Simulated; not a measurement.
# Cl_O in SiO2 (P3_221): charge-transition levels and formation energies

Wanted: the transition levels of a substitutional impurity in SiO2 (P3_221), from a cell of 72 host atoms with 1 O taken out and 1 Cl put in.

Main program and level: unnamed code; place-levels on PBEsol runs: charge-transition levels and formation energies with image-charge correction and potential alignment at the atomic sites; PAW set soft_1.

### 1. Set-up

The cell holds 72 atoms: 24 Si, 47 O and 1 Cl. Cell: a = 9.896 Å, b = 9.896 Å, c = 10.882 Å, α = 90.0°, β = 90.0°, γ = 120.0°. It derives from SiO2 (space group P3_221). Nearest the centre at fractional (0.294, 0.427, 0.441): Cl5 at 0.00 Å, Si11 at 1.62 Å, Si21 at 1.62 Å, O17 at 2.63 Å, O7 at 2.64 Å, O25 at 2.64 Å, O27 at 2.65 Å, O4 at 2.67 Å.

Structure file:

```xyz
72
Lattice="9.8965 0.0000 0.0000 -4.9482 8.5706 0.0000 0.0000 0.0000 10.8825" Properties=species:S:1:pos:R:3 pbc="T T T"
Si   -1.1635    2.0152    1.8137
Si    1.3106    2.2701    0.0000
Si    2.3270    0.0000    3.6275
O    -1.0939    3.1405    2.9817
Cl    0.7926    3.6624    4.7954
O     0.3013    1.7677    1.1679
O     1.3802    1.1448    4.2733
O     2.7754    2.5176    0.6458
O     3.2668    0.6229    2.4595
Si   -1.1635    2.0152    7.2550
Si    1.3106    2.2701    5.4412
Si    2.3270    0.0000    9.0687
O    -1.0939    3.1405    8.4229
O     0.7926    3.6624   10.2367
O     0.3013    1.7677    6.6092
O     1.3802    1.1448    9.7145
O     2.7754    2.5176    6.0870
O     3.2668    0.6229    7.9008
Si   -3.6376    6.3005    1.8137
Si   -1.1635    6.5554    0.0000
Si   -0.1471    4.2853    3.6275
O    -3.5680    7.4258    2.9817
O    -1.6815    7.9477    4.7954
O    -2.1728    6.0530    1.1679
O    -1.0939    5.4301    4.2733
O     0.3013    6.8029    0.6458
O     0.7926    4.9082    2.4595
Si   -3.6376    6.3005    7.2550
Si   -1.1635    6.5554    5.4412
Si   -0.1471    4.2853    9.0687
O    -3.5680    7.4258    8.4229
O    -1.6815    7.9477   10.2367
O    -2.1728    6.0530    6.6092
O    -1.0939    5.4301    9.7145
O     0.3013    6.8029    6.0870
O     0.7926    4.9082    7.9008
Si    3.7848    2.0152    1.8137
Si    6.2589    2.2701    0.0000
Si    7.2752    0.0000    3.6275
O     3.8543    3.1405    2.9817
O     5.7409    3.6624    4.7954
O     5.2495    1.7677    1.1679
O     6.3284    1.1448    4.2733
O     7.7236    2.5176    0.6458
O     8.2150    0.6229    2.4595
Si    3.7848    2.0152    7.2550
Si    6.2589    2.2701    5.4412
Si    7.2752    0.0000    9.0687
O     3.8543    3.1405    8.4229
O     5.7409    3.6624   10.2367
O     5.2495    1.7677    6.6092
O     6.3284    1.1448    9.7145
O     7.7236    2.5176    6.0870
O     8.2150    0.6229    7.9008
Si    1.3106    6.3005    1.8137
Si    3.7848    6.5554    0.0000
Si    4.8011    4.2853    3.6275
O     1.3802    7.4258    2.9817
O     3.2668    7.9477    4.7954
O     2.7754    6.0530    1.1679
O     3.8543    5.4301    4.2733
O     5.2495    6.8029    0.6458
O     5.7409    4.9082    2.4595
Si    1.3106    6.3005    7.2550
Si    3.7848    6.5554    5.4412
Si    4.8011    4.2853    9.0687
O     1.3802    7.4258    8.4229
O     3.2668    7.9477   10.2367
O     2.7754    6.0530    6.6092
O     3.8543    5.4301    9.7145
O     5.2495    6.8029    6.0870
O     5.7409    4.9082    7.9008
```

The host's dielectric constants go in as inputs: (2.49, 2.49, 2.52) for the electrons alone, (4.63, 4.63, 4.85) with the ions, from a response run on this crystal (DFPT, PBEsol) at that run's own cell.

The cell's shortest repeat is 9.9 Å.

### 2. The runs of each charge state

A transition level is the Fermi level at which two charge states cost the same, so each charge needs its own total energy, at its own relaxed structure.

Each atom starts 0.05 Å or so off its site in a random direction. Forces are taken at one point at (¼, ¼, ¼). The cell holds 1 electron fewer than the neutral one, with a uniform background that keeps it neutral on the whole.

The sampling was tested on the host first: at the k-points planned (1x1x1 shifted 0.25 0.25 0.25) its energy lies 0.000 eV an atom from the dense-mesh value, under the bound of 0.02 eV set for this test; that bounds the host's error, not the defect's.

One of the inputs; charge, spin and start change from state to state.

The input, qp1.relax/input.yaml:

```yaml
crystal:
  lattice:
    - [4.94823701, 0.0, 0.0]
    - [-2.4741185, 4.28529895, 0.0]
    - [0.0, 0.0, 5.44124108]
  atoms:
    - { symbol: Si, position: [0.0, 0.47026278, 0.33333333] }
    - { symbol: Si, position: [0.52973722, 0.52973722, 0.0] }
    - { symbol: Si, position: [0.47026278, 0.0, 0.66666667] }
    - { symbol: O, position: [0.14535761, 0.73286517, 0.54798097] }
    - { symbol: O, position: [0.58750755, 0.85464239, 0.8813143] }
    - { symbol: O, position: [0.26713483, 0.41249245, 0.21464764] }
    - { symbol: O, position: [0.41249245, 0.26713483, 0.78535236] }
    - { symbol: O, position: [0.85464239, 0.58750755, 0.1186857] }
    - { symbol: O, position: [0.73286517, 0.14535761, 0.45201903] }
  supercell: [2, 2, 2]
  defects: [{ substitution: { at: 4, symbol: Cl } }]
total_charge: 1
basis:
  ecutwfc: 420
  xc_grid: 2
hamiltonian:
  xc: pbesol
  pseudopotentials: { kind: paw, paw: { folder: soft_1 }, xc_functional: pbe }
kpoints:
  mp_grid: { grid: [1, 1, 1], shift: [0.25, 0.25, 0.25] }
scf:
  occupations: { method: fixed }
  max_iter: 80
output:
  forces: true
  charged_corrections: { epsilon: [2.49, 2.49, 2.52], static_epsilon: [4.63, 4.63, 4.85] }
relax:
  f_tol: 0.02
  max_steps: 80
  random_displacement: { amplitude: 0.05, seed: 6291 }
checkpoint:
  write: "../qp1.relax.run"
  compress: false
  write_wavefunctions: true
  write_every: 100000
```

On the command line:

```console
$ dft run input.yaml --threads 4 --pin off --max-ram 7536MiB --backend cpu --events-out ev --progress --plain --runs-dir out
```

The relaxed structure is kept and the sampling changed to a 2×2×2 shifted mesh.

The run of this state that the levels use, under PBEsol:

The input, qp1.point/input.yaml:

```yaml
crystal:
  checkpoint: "../qp1.relax.run"
  host: checkpoint
total_charge: 1
basis:
  ecutwfc: 420
  xc_grid: 2
hamiltonian:
  xc: pbesol
  pseudopotentials: { kind: paw, paw: { folder: soft_1 }, xc_functional: pbe }
kpoints:
  mp_grid: { grid: [2, 2, 2], shift: [0.5, 0.5, 0.5] }
scf:
  occupations: { method: fermi_dirac, width: 0.01 }
  max_iter: 80
output:
  forces: true
  eigenvalues: true
  charged_corrections:
    epsilon: [2.49, 2.49, 2.52]
    static_epsilon: [4.63, 4.63, 4.85]
    defect_position: [0.293754, 0.427321, 0.440657]
  eigenstates: { localisation: true }
  populations: true
  band_densities: [{ bands: [v1, v1] }, { bands: [c1, c1] }]
  write_density: true
  write_potential: true
  volumetric_format: npy
  elf: true
checkpoint:
  read: "../qp1.relax.run"
  write: "../qp1.point.run"
  compress: false
  write_wavefunctions: false
  write_every: 100000
```

Relaxations under PBEsol at one point at (¼, ¼, ¼); times on 4 threads of Arm Neoverse V1, shared host:

```csv
charge,moment (μB),occupations,outcome,steps,largest displacement against the far atoms (Å),time
0,1,fixed,converged,18,1.12,7.1 min
+1,0,fixed,converged,8,0.53,99 s
```

Single points under PBEsol at a 2×2×2 shifted mesh; times on 4 threads of Arm Neoverse V1, shared host:

```csv
charge,moment (μB),occupations,outcome,time
0,1,fermi-dirac,converged,3.1 min
+1,0,fermi-dirac,converged,81 s
```

Distances (Å) from Cl5 to the nearest atoms after relaxation with PBEsol:

```csv
charge,moment (μB),1.,2.,3.,4.,5.,6.
0,1,Si 2.05,Si 2.60,O 2.75,O 2.79,O 2.88,O 2.96
+1,0,Si 2.15,Si 2.18,O 2.77,O 2.85,O 2.89,O 2.99
```

### 3. Levels against the band edges, PBEsol

A charged cell interacts with its images and the background, and its potential has another zero than the host's. place-levels removes the first by a point-charge model, screened by the static dielectric constant since the ions have relaxed around the charge, and the second by comparing potentials at atoms far from the defect.

The host is a run of the defect-free crystal in the same cutoffs, grids and k-points, so that basis and sampling errors cancel in part in the differences. Its band edges come from a run of the primitive cell that searches the zone for them. The host is run in a cell of 18 atoms on a matching mesh. Chemical potentials are energies per atom of O (O2 molecule) and Cl (Cl2 molecule), run with the same functional and cutoff.

The input, levels.point.yaml:

```yaml
host:
  run: host.point.run
  levels_from: { run: edges.point.run }
states: [q0_M1.point.run, qp1.point.run]
geometry_from:
  q0_M1.point.run: q0_M1.relax.run
  qp1.point.run: qp1.relax.run
  host.point.run: host.relax.run
chemical_potentials:
  O:
    energy: -558.291301
    dataset: <sha256 of the dataset>
  Cl:
    energy: -1060.712045
    dataset: "<sha256 of the dataset>"
epsilon: [2.49, 2.49, 2.52]
static_epsilon: [4.63, 4.63, 4.85]
vertical:
  - { from: qp1.point.run, to: qp1.point_neutral.run }
```

On the command line:

```console
$ dft place-levels levels.point.yaml -- --threads 4 --pin off --max-ram 7536MiB
```

Numbers of over 12 decimals in the logs are rounded to 6 here.

What it wrote:

```text
[... repeated set-up lines and file paths are left out, and long positions are rounded to six places ...]
(+1/0) 4.617 eV above the valence edge, 1.104 eV under the conduction edge
formation energy of charge +1: +1.364 eV with the Fermi level at the valence edge
formation energy of charge 0: +5.981 eV with the Fermi level at the valence edge
vertical +1 to 0: no energy, since no alignment is typed
  the change from vertical[0].from (qp1.point.run) to vertical[0].to (qp1.point_neutral.run): by its potential at epsilon [2.49, 2.49, 2.52] it stands at 0.259 0.400 0.420, with an rms radius of about 4.7 Å (2.2 2.9 3.0 Å across the planes of the cell's [...]
  edges by pbesol of host.levels_from (edges.point.run), its mesh sampled to repeats of 27.21 Å (the valence edge +0.040 eV and the conduction edge -0.390 eV from those of the host's own run), gap 5.722 eV; the host is sampled to repeats of 19.79 Å
  the defect's cells are sampled to repeats of 19.79 Å, like sampling
  charge +1: -42422.3201 eV with its correction of +0.537 eV, at epsilon [4.63, 4.63, 4.85], aligned at sites: +0.0900 eV, mean over 36 atomic sites at or beyond 4.95 Å from the defect at [0.2938, 0.4273, 0.4407], with -0.002172 for the charge's moments and [...]
  charge 0: +0.000 eV for its dipole among its images, +0.000 omitted
  of states[1] (qp1.point.run): it parts from the run at its places by a charge that spreads by about 2.9 Å along one vector (1.5 Å or more is wide), by its potential at epsilon [2.49, 2.49, 2.52], taken for that of held ions (one typed too small widens it), [...]
  of states[0] (q0_M1.point.run): its displacements don't fall off away from the defect: farther atoms stand 0.094 Å off the host's places. [...]
  of vertical[0].from (qp1.point.run): its displacements don't fall off away from the defect: farther atoms stand 0.065 Å off the host's places. [...]
  of vertical[0].to (qp1.point_neutral.run): its displacements don't fall off away from the defect: farther atoms stand 0.065 Å off the host's places. [...]
```

It took 0.23 s on 4 threads of Arm Neoverse V1, shared host.

Levels between the charges placed, in eV above the valence top:

```csv
,gap (eV),(+1/0)
PBEsol,5.72,4.62
```

Corrections by state:

```csv
charge,moment (μB),image terms and alignment (eV),band filling (eV),ε used,"over the lowest of its charge, as the program ranks them, band filling apart (eV)"
+1,0.0,0.537,-,"principal values (4.63, 4.63, 4.85)",0.000
0,1.0,0.000,-,-,0.000
```

The charged structures listed were also run neutral, and place-levels reads from each pair, by the potential or the spins, how wide the charge is by which they differ; that can be the carrier of either run.

```csv
charge,rms radius (Å),spread where it is widest against the cell (Å),wide from (Å),reading
+1,4.7,2.86,1.48,wide
```

The neutral runs of these pairs need not share the spin of the lowest neutral state, and very wide values only mean spread over the cell.

From the program's caveats on the states, each cut to its opening words:

- charge +1: it parts from the run at its places by a charge that spreads by about 2.9 Å along one vector (1.5 Å or more is wide), by its potential at epsilon [2.49, 2.49, [...]
- charge +1: its displacements don't fall off away from the defect: farther atoms stand 0.065 Å off the host's places
- charge 0 (1 μB): its displacements don't fall off away from the defect: farther atoms stand 0.094 Å off the host's places
- charge 0 (1 μB): flagged: stability check not made

The host's formation energy from the elements is -2.850 eV per atom; it sets how far the chemical potentials can move.

Limit set by the element alone; other compounds of these elements are not counted. Chemical potentials from the elements' reference states: O 0.00 eV, Si -8.55 eV, Cl 0.00 eV. Formation energies (O-rich), with the Fermi level at the valence top and at the conduction bottom (gap 5.72 eV):

```csv
charge,at valence top (eV),at conduction bottom (eV),correction included (eV)
+1,1.36,7.09,0.54
0,5.98,5.98,0.00
```

(Fermi level (eV), lowest formation energy (eV)): (0.00, 1.36), (0.52, 1.88), (1.04, 2.40), (1.56, 2.92), (2.08, 3.44), (2.60, 3.96), (3.12, 4.49), (3.64, 5.01), (4.16, 5.53), (4.68, 5.98), (5.20, 5.98), (5.72, 5.98)

Limit set by the element alone; other compounds of these elements are not counted. Chemical potentials from the elements' reference states: Si 0.00 eV, O -4.27 eV, Cl 0.00 eV. Formation energies (Si-rich), with the Fermi level at the valence top and at the conduction bottom (gap 5.72 eV):

```csv
charge,at valence top (eV),at conduction bottom (eV),correction included (eV)
+1,-2.91,2.81,0.54
0,1.71,1.71,0.00
```

| Fermi level (eV) | lowest formation energy (eV) |
| --- | --- |
| 0.00 | -2.91 |
| 0.52 | -2.39 |
| 1.04 | -1.87 |
| 1.56 | -1.35 |
| 2.08 | -0.83 |
| 2.60 | -0.31 |
| 3.12 | 0.21 |
| 3.64 | 0.73 |
| 4.16 | 1.25 |
| 4.68 | 1.71 |
| 5.20 | 1.71 |
| 5.72 | 1.71 |

### 4. Effect of the sampling

The relaxations' own energies give the levels at their sampling, for comparison.

The input, levels.relax_mesh.yaml:

```yaml
host:
  run: host.relax.run
  levels_from: { run: edges.relax.run }
states: [q0_M1.relax.run, qp1.relax.run]
chemical_potentials:
  O:
    energy: -558.291301
    dataset: <sha256 of the dataset>
  Cl:
    energy: -1060.712045
    dataset: "<sha256 of the dataset>"
```

On the command line:

```console
$ dft place-levels levels.relax_mesh.yaml -- --threads 4 --pin off --max-ram 7536MiB
```

What it wrote:

```text
(+1/0) 4.621 eV above the valence edge, 1.101 eV under the conduction edge
formation energy of charge +1: +1.363 eV with the Fermi level at the valence edge
formation energy of charge 0: +5.984 eV with the Fermi level at the valence edge
  edges by pbesol of host.levels_from (edges.relax.run), its mesh sampled to repeats of 27.21 Å (the valence edge +0.052 eV and the conduction edge -0.810 eV from those of the host's own run), gap 5.722 eV; the host is sampled to repeats of 14.71 Å
[... the lines on each state left out ...]
```

It took 0.09 s on 4 threads.

Levels between neighbouring charges, in eV above the valence top:

```csv
,gap (eV),(+1/0)
"one point at (¼, ¼, ¼)",5.72,4.62
a 2×2×2 shifted mesh,5.72,4.62
```

Going from one point at (¼, ¼, ¼) to a 2×2×2 shifted mesh moves the levels that carry no band-filling term by up to 0.00 eV and formation energies against the elements by up to 0.00 eV.

### 5. place-levels, r2SCAN

r2SCAN on the same structure is run to see how far the result rests on the functional, though not on the errors that semilocal functionals share; the sampling changes too, to one point at (¼, ¼, ¼), so differences hold both changes.

The input, qp1.r2scan/input.yaml:

```yaml
crystal:
  checkpoint: "../qp1.relax.run"
  host: checkpoint
total_charge: 1
basis:
  ecutwfc: 500
  xc_grid: 2
hamiltonian:
  xc: r2scan
  pseudopotentials: { kind: paw, paw: { folder: soft_1 } }
kpoints:
  mp_grid: { grid: [1, 1, 1], shift: [0.25, 0.25, 0.25] }
scf:
  occupations: { method: fermi_dirac, width: 0.01 }
  max_iter: 80
output:
  forces: true
  eigenvalues: true
  charged_corrections:
    epsilon: [2.49, 2.49, 2.52]
    static_epsilon: [4.63, 4.63, 4.85]
    defect_position: [0.293754, 0.427321, 0.440657]
  eigenstates: { localisation: true }
  populations: true
  band_densities: [{ bands: [v1, v1] }, { bands: [c1, c1] }]
  write_density: true
  write_potential: true
  volumetric_format: npy
checkpoint:
  write: "../qp1.r2scan.run"
  compress: false
  write_wavefunctions: false
  write_every: 100000
```

Elapsed: 39 s, on 4 threads; peak memory 2.1 GiB.

The input, levels.r2scan.yaml:

```yaml
host:
  run: host.r2scan.run
  levels_from: { run: edges.r2scan.run }
states: [q0_M1.r2scan.run, qp1.r2scan.run]
geometry_from:
  q0_M1.r2scan.run: q0_M1.relax.run
  qp1.r2scan.run: qp1.relax.run
  host.r2scan.run: host.relax.run
chemical_potentials:
  O:
    energy: -565.989614
    dataset: <sha256 of the dataset>
  Cl:
    energy: -1083.515636
    dataset: "<sha256 of the dataset>"
```

On the command line:

```console
$ dft place-levels levels.r2scan.yaml -- --threads 4 --pin off --max-ram 7536MiB
```

What it wrote:

```text
Error: geometry_from (host.relax.run): name the neutral relaxation on whose last places the host stands, to 0.0002 Å
```

The job ended after 0.04 s (4 threads).

The input was rejected at the start.

The program's message: “Error: geometry_from (host.relax.run): name the neutral relaxation on whose last places the host stands, to 0.0002 Å”

### 6. What a wrong or other choice does

The levels are placed again with one choice changed, to see how much they rest on it.

levels.try0.yaml is levels.point.yaml with these lines changed:

```diff
-epsilon: [2.49, 2.49, 2.52]
-static_epsilon: [4.63, 4.63, 4.85]
+epsilon: 1.0001
+static_epsilon: 1.0001
```

On the command line:

```console
$ dft place-levels levels.try0.yaml -- --threads 4 --pin off --max-ram 7536MiB
```

What it wrote:

```text
(+1/0) 3.546 eV above the valence edge, 2.176 eV under the conduction edge
formation energy of charge +1: +2.436 eV with the Fermi level at the valence edge
formation energy of charge 0: +5.981 eV with the Fermi level at the valence edge
vertical +1 to 0: no energy, since no alignment is typed
[...]
[... the lines on each state left out ...]
```

Wall time 0.22 s (4 threads of Arm Neoverse V1, shared host).

The change: no screening of the image charge.

Levels in eV above the valence top; the changed ones are not the defect's:

```csv
,gap (eV),(+1/0)
changed,5.72,3.55
as set up,5.72,4.62
```

The largest shift is 1.07 eV.

### 7. What a wrong or other choice does

A choice is tested by changing it alone.

levels.try1.yaml is levels.point.yaml with these lines changed:

```diff
-epsilon: [2.49, 2.49, 2.52]
-static_epsilon: [4.63, 4.63, 4.85]
+epsilon: 3.32
+static_epsilon: 6.25
```

On the command line:

```console
$ dft place-levels levels.try1.yaml -- --threads 4 --pin off --max-ram 7536MiB
```

What it wrote:

```text
(+1/0) 4.691 eV above the valence edge, 1.031 eV under the conduction edge
formation energy of charge +1: +1.290 eV with the Fermi level at the valence edge
formation energy of charge 0: +5.981 eV with the Fermi level at the valence edge
vertical +1 to 0: no energy, since no alignment is typed
[...]
[... the lines on each state left out ...]
```

Run time: 0.22 s. Hardware: 4 threads of Arm Neoverse V1, shared host.

The change: single dielectric constants in place of the tensors, a third over their means.

Levels in eV above the valence top; the changed ones are not the defect's:

```csv
,gap (eV),(+1/0)
changed,5.72,4.69
as set up,5.72,4.62
```

The largest shift is 0.07 eV.

### 8. Results

- gap of the host: 5.72 eV (PBEsol)
- level (plus 1/0): 4.62 eV above the valence top
- lowest of the charges placed, just above the valence top (0.02 eV): +1
- lowest of the charges placed, just below the conduction bottom (0.02 eV): 0
- lowest formation energy at mid-gap of the charges run, O-rich: 4.22 eV
- lowest formation energy at mid-gap of the charges run, Si-rich: -0.05 eV

In words: Of the charges placed (0 and +1), the lowest changes at 4.62 eV (+1/0) above the valence top, in a gap of 5.72 eV. Charges above +1 and below 0 were not placed, so these runs say nothing of levels that involve them. States placed: +1 at 0 μB; 0 at 1 μB. Other spin states or structures, where not listed, weren't placed. At charge 0 the atom put in ends up to 1.1 Å from its starting place, so the name tells the start alone and the levels can join different sites. Cl is taken at its element; compounds, which aren't counted here, bound the chemical potentials and would shift these formation energies. Going from one point at (¼, ¼, ¼) to a 2×2×2 shifted mesh moves the levels that carry no band-filling term by up to 0.00 eV and formation energies against the elements by up to 0.00 eV. Keep in mind: PBEsol makes the gap too small and tends to spread out bound carriers; where a gas molecule sets a chemical potential or the host's formation energy, its binding is uncorrected.

[Logs are printed without paths, hosts, clocks, repeated set-up lines and the standing remarks that a program may print on its own settings, such as how far it seeks lower states.]

[Hosts, paths, dates, database ids (printed as entryN), source tags and the programs' standing remarks are cut or masked in the printed files.]

[Where a table of states has a column of steps, it counts the stored structures, which are thinned; the runs took as many ionic steps or more.]

[A defect's name tells the site on which it was built; relaxed atoms can leave that site.]

[For some hosts the program warned that the k-mesh of the response run may be too coarse for force constants and the static dielectric constant; such warnings are not shown here.]
